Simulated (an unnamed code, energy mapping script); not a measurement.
# Spin model of EuZnGe from collinear orders, part 2 of 2

How strongly do the moments of EuZnGe couple under LDA+U (4.8 eV, AMF)? The plan is to run several orders and fit a Heisenberg model.

LDA with U = 4.8 eV on Eu f, around mean field, ortho-atomic projectors, SCF threshold 1e-09 eV, double counting around the mean field; plane waves, U on orthogonalised atomic orbitals unless named otherwise, collinear spin, no spin–orbit coupling.

So far. Step 2 (One set of occupation matrices for all orders): No matrices came of it, so the orders below start without them.

### 4. Order 2: parallel, cell B of 6 atoms

A new cell needs its own zero of energy.

File input.yaml:

```yaml
crystal:
  lattice:
    - [4.28010825, 0.0, 0.0]
    - [-2.140054125, 3.706682475, 0.0]
    - [0.0, 0.0, 8.66232078]
  atoms:
    - { symbol: Eu, position: [0.0, 0.0, 0.5], spin: 7.0 }
    - { symbol: Eu, position: [0.0, 0.0, 0.0], spin: 7.0 }
    - { symbol: Zn, position: [0.666666667, 0.333333333, 0.75] }
    - { symbol: Zn, position: [0.333333333, 0.666666667, 0.25] }
    - { symbol: Ge, position: [0.666666667, 0.333333333, 0.25] }
    - { symbol: Ge, position: [0.333333333, 0.666666667, 0.75] }
magnetization:
  spin_polarized: true
kpoints:
  mp_grid: { grid: [8, 8, 4] }
hamiltonian:
  xc: lda
  hubbard:
    sites: [{ species: Eu, l: f, u_eff: 4.8 }]
    double_counting: amf
    projectors: ortho-atomic
scf:
  occupations: { method: fermi_dirac, width: 0.1 }
  convergence: { dr2_threshold: 1.0e-09 }
output:
  eigenvalues: true
```

Run with:

```
$ dft run input.yaml --threads 4 --pin off --max-ram 14336MiB --backend cpu --events-out ev --progress --plain --runs-dir out
```

Numbers of over 12 decimals in the logs are rounded to 6 here.

The program printed:

```text
Engine: dft, aarch64-unknown-linux-gnu
Pseudopotentials: kind: paw
Pseudopotential: Eu, paw, valence charge 17, recommended cutoff 420 eV (normal), Eu.paw
Pseudopotential: Zn, paw, valence charge 12, recommended cutoff 420 eV (normal), Zn.paw
Pseudopotential: Ge, paw, valence charge 14, recommended cutoff 420 eV (normal), Ge.paw
Functional definition: SPW92
  exchange = slater_x
  correlation = pw_c
Crystal: 6 atoms, lattice volume = 137.428 Å³
Basis set: ecut = 420 eV, 2663 PW (Γ)
Bands: 60, of which v1, the nominal top of the filled ones, is band 43 counted from 1 (42 counted from 0)
Symmetry: 24 space group operations
Space group: P63/mmc (ITA 194), of the structure as read, at distance tolerance 5.2e-5 Å
Magnetic group: BNS 194.263 (UNI 1493), of the structure as read, at distance tolerance 5.2e-5 Å
k-points: 30 of 256
Non-local potential: Eu, projectors of the file, l = 0: 3, l = 1: 2, l = 2: 2, l = 3: 3
Non-local potential: Zn, projectors of the file, l = 0: 2, l = 1: 2, l = 2: 3, l = 3: 1
Non-local potential: Ge, projectors of the file, l = 0: 2, l = 1: 2, l = 2: 3, l = 3: 1
PAW form: soft (Blöchl's): semilocal exchange-correlation on the pseudo side does not see the compensation charge
PAW frozen core: Eu, regenerated for the run's functional, and the local potential with it (the file was generated under x = pbe(κ = 0.804, μ = 0.219515), c = pbe(β = 0.066725))
PAW frozen core: Zn, regenerated for the run's functional, and the local potential with it (the file was generated under x = pbe(κ = 0.804, μ = 0.219515), c = pbe(β = 0.066725))
PAW frozen core: Ge, regenerated for the run's functional, and the local potential with it (the file was generated under x = pbe(κ = 0.804, μ = 0.219515), c = pbe(β = 0.066725))
PAW one-centre angular grid: Eu, 590 points (default); XC on 64 Gauss nodes
PAW one-centre angular grid: Zn, 590 points (default); XC on 64 Gauss nodes
PAW one-centre angular grid: Ge, 590 points (default); XC on 64 Gauss nodes
Initial density: superposition of atomic densities (chi_scale 0.1, normalization cell)
Starting moments: Σ|m| = 14 μB on 2 of 6 sites
Initial wavefunctions: pseudopotential atomic-orbital guess
Functional: x = slater, c = lda
SCF iter   1: F=—  HF=-32056.412437 eV  |F-HF|=—  |Δ(HF+E_count)|=         —  Δρ=2.49e-1 (↑2.49e-1 ↓1.85e-1)  dr2=8.90e0  dr2_m=5.82e1  M=14.394 μB ∫|m|=14.685 μB  β_m=1.00  ethr=3.10e-3  ⟨swp⟩=6.0  Hψ=13869  notcnv=0  defer=9
preconditioner: auto → Kerker (q_TF=auto, 2.523 Å⁻¹)  [metal: Δε(μ)=0.012 eV  Ē_g=13.374 eV  σ=0.100 eV  W_gap=0.03  n_scr=36 (ndim 8)  ℏωp=28.7 eV  f_vac=0.000  D(μ)=2.19/eV (n_scr^D=10)]
spin=Collinear: Kerker preconditioning applied to the charge; magnetization (m = ρ↑ − ρ↓) channel mixes plain (no charge-response kernel on spin).
[...]
SCF iter   3: F=—  HF=-32049.194977 eV  |F-HF|=—  |Δ(HF+E_count)|=    6.26e0  Δρ=1.80e-2 (↑1.80e-2 ↓8.68e-3)  dr2=1.03e0  dr2_m=5.74e-2  M=14.047 μB ∫|m|=14.317 μB  β_m=1.00  ethr=1.24e-3  ⟨swp⟩=2.5  Hψ=7109  notcnv=0  defer=179
SCF iter   4: F=—  HF=-32054.348436 eV  |F-HF|=—  |Δ(HF+E_count)|=    5.15e0  Δρ=7.09e-2 (↑7.09e-2 ↓4.96e-3)  dr2=5.87e0  dr2_m=1.70e0  M=13.068 μB ∫|m|=13.247 μB  β_m=0.30  ethr=1.19e-3  ⟨swp⟩=3.6  Hψ=8932  notcnv=0  defer=189
SCF iter   5: F=—  HF=-32056.863098 eV  |F-HF|=—  |Δ(HF+E_count)|=    2.51e0  Δρ=4.82e-3 (↑2.55e-3 ↓4.82e-3)  dr2=2.09e-2  dr2_m=9.53e-3  M=13.912 μB ∫|m|=14.112 μB  β_m=1.00  ethr=1.19e-3  ⟨swp⟩=2.9  Hψ=6773  notcnv=0  defer=216
SCF iter   6: F=—  HF=-32057.961608 eV  |F-HF|=—  |Δ(HF+E_count)|=    1.10e0  Δρ=9.25e-3 (↑9.25e-3 ↓2.10e-3)  dr2=1.26e-1  dr2_m=2.42e-2  M=14.019 μB ∫|m|=14.237 μB  β_m=1.00  ethr=2.43e-5  ⟨swp⟩=2.1  Hψ=6678  notcnv=0  defer=216
SCF iter   7: F=—  HF=-32058.536731 eV  |F-HF|=—  |Δ(HF+E_count)|=   5.75e-1  Δρ=6.66e-3 (↑6.66e-3 ↓1.91e-3)  dr2=7.56e-2  dr2_m=1.01e-2  M=13.994 μB ∫|m|=14.206 μB  β_m=1.00  ethr=2.43e-5  ⟨swp⟩=2.4  Hψ=6089  notcnv=0  defer=216
SCF iter   8: F=—  HF=-32058.787988 eV  |F-HF|=—  |Δ(HF+E_count)|=   2.51e-1  Δρ=2.97e-3 (↑2.97e-3 ↓1.26e-3)  dr2=1.56e-2  dr2_m=2.16e-3  M=13.967 μB ∫|m|=14.171 μB  β_m=0.30  ethr=2.43e-5  ⟨swp⟩=2.2  Hψ=5733  notcnv=0  defer=213
Mixer restart at iter 8: flushing history
spin-set hold released at iteration 8 (site moments contracting): the magnetisation degrees of freedom join the quasi-Newton model from the next iteration; the mixer history was flushed
SCF iter   9: F=—  HF=-32058.887350 eV  |F-HF|=—  |Δ(HF+E_count)|=   9.94e-2  Δρ=4.23e-3 (↑4.23e-3 ↓1.12e-3)  dr2=1.47e-2  dr2_m=8.69e-3  M=13.917 μB ∫|m|=14.112 μB  β_m=0.43  ethr=1.82e-5  ⟨swp⟩=2.2  Hψ=5561  notcnv=0  defer=215
[...]
SCF 1 converged in 27 iterations: F = -32059.009455 eV  dr2 = 5.68e-10
[...]
Symmetry: 8 space group operations
k-points: 63 of 256
[...]
Starting moments: Σ|m| = 14 μB on 2 of 6 sites; this step starts from the density that it was given
[...]
spin=Collinear: Kerker preconditioning applied to the charge; magnetization (m = ρ↑ − ρ↓) channel mixes plain (no charge-response kernel on spin).
[...]
SCF 2 converged in 16 iterations: F = -32061.132945 eV  dr2 = 2.09e-11
[...]
spin=Collinear: Kerker preconditioning applied to the charge; magnetization (m = ρ↑ − ρ↓) channel mixes plain (no charge-response kernel on spin).
[...]
SCF 3 converged in 19 iterations: F = -32061.165339 eV  dr2 = 1.65e-10
[...]
eigensolver tolerance schedule: the retry pair's looser diagonalisation over-reported the residual by 583456.84 of it (diagonalisation noise at an unbounded share of the residual, at the tolerance the schedule requests for it); recorded, not acted on — ethr = c·dr2/N_el stays at c = 1.0e-1
[...]
spin=Collinear: Kerker preconditioning applied to the charge; magnetization (m = ρ↑ − ρ↓) channel mixes plain (no charge-response kernel on spin).
[...]
SCF 4 converged in 3 iterations: F = -32061.165339 eV  dr2 = 1.25e-10
Symmetry: 4 space group operations
k-points: 78 of 256
[...]
spin=Collinear: Kerker preconditioning applied to the charge; magnetization (m = ρ↑ − ρ↓) channel mixes plain (no charge-response kernel on spin).
[...]
```

Run time: 23 min. Hardware: 4 threads of Arm Neoverse V1, shared host; peak memory 3.8 GiB.

The run was stopped unfinished when the time set aside for it ran out, so what it printed is not taken as a result.

### 5. Run 3 (parallel; cell C, 12 atoms)

A new cell needs its own zero of energy.

input.yaml, the sections that differ from step 4:

```yaml
crystal:
  lattice:
    - [4.28010825, 0.0, 0.0]
    - [0.0, 7.41336495, 0.0]
    - [0.0, 0.0, 8.66232078]
  atoms:
    - { symbol: Eu, position: [0.0, 0.0, 0.5], spin: 7.0 }
    - { symbol: Eu, position: [0.5, 0.5, 0.5], spin: 7.0 }
    - { symbol: Eu, position: [0.0, 0.0, 0.0], spin: 7.0 }
    - { symbol: Eu, position: [0.5, 0.5, 0.0], spin: 7.0 }
    - { symbol: Zn, position: [0.500000001, 0.166666666, 0.75] }
    - { symbol: Zn, position: [0.0, 0.666666667, 0.75] }
    - { symbol: Zn, position: [0.0, 0.333333334, 0.25] }
    - { symbol: Zn, position: [0.5, 0.833333333, 0.25] }
    - { symbol: Ge, position: [0.500000001, 0.166666666, 0.25] }
    - { symbol: Ge, position: [0.0, 0.666666667, 0.25] }
    - { symbol: Ge, position: [0.0, 0.333333334, 0.75] }
    - { symbol: Ge, position: [0.5, 0.833333333, 0.75] }
kpoints:
  mp_grid: { grid: [7, 4, 4] }
# magnetization, hamiltonian, scf, output: as in step 4
```

The program printed:

```text
Engine: dft, aarch64-unknown-linux-gnu
Pseudopotentials: kind: paw
Pseudopotential: Eu, paw, valence charge 17, recommended cutoff 420 eV (normal), Eu.paw
Pseudopotential: Zn, paw, valence charge 12, recommended cutoff 420 eV (normal), Zn.paw
Pseudopotential: Ge, paw, valence charge 14, recommended cutoff 420 eV (normal), Ge.paw
Functional definition: SPW92
  exchange = slater_x
  correlation = pw_c
Crystal: 12 atoms, lattice volume = 274.855 Å³
Basis set: ecut = 420 eV, 5363 PW (Γ)
[...]
point 8 (-, 2.6e-2 eV away): F - F(close) = -7.924e-2 eV
  point 9 (-, 1.0e-1 eV away): F - F(close) = -1.231e-1 eV
  point 10 (-, 4.1e-1 eV away): F - F(close) = +5.417e-1 eV
[...]
Starting moments: Σ|m| = 28 μB on 4 of 12 sites; this step starts from the density that it was given
[...]
spin=Collinear: Kerker preconditioning applied to the charge; magnetization (m = ρ↑ − ρ↓) channel mixes plain (no charge-response kernel on spin).
[...]
spin=Collinear: Kerker preconditioning applied to the charge; magnetization (m = ρ↑ − ρ↓) channel mixes plain (no charge-response kernel on spin).
[...]
```

It took 23 min on 4 threads; peak memory 6.9 GiB.

The run was stopped unfinished when the time set aside for it ran out, so what it printed is not taken as a result.

### 6. Mapping onto a Heisenberg model

Each energy difference is a sum of couplings weighted by the pairs that the order reverses. A few near shells are fitted to the differences by least squares. Energies are those extrapolated to zero occupation width, not the free energies F.

No pair of orders in one cell converged with its signs kept, so no coupling can be fitted.

### 7. Summary of results

```json
{
  "couplings": "not obtained"
}
```

The runs did not converge or finish, so there are no energies to compare.

[Logs and program files are shortened in this print: banners, set-up blocks, solver, clock and traceback lines can be left out without a mark of their own.]

[Logs are printed without paths, hosts, clocks, repeated set-up lines and the standing remarks that a program may print on its own settings, such as how far it seeks lower states.]

[Hosts, paths, dates, database ids (printed as entryN), source tags and the programs' standing remarks are cut or masked in the printed files.]

[Where a cell is said to come from a database of computed structures, the database is the Materials Project.]
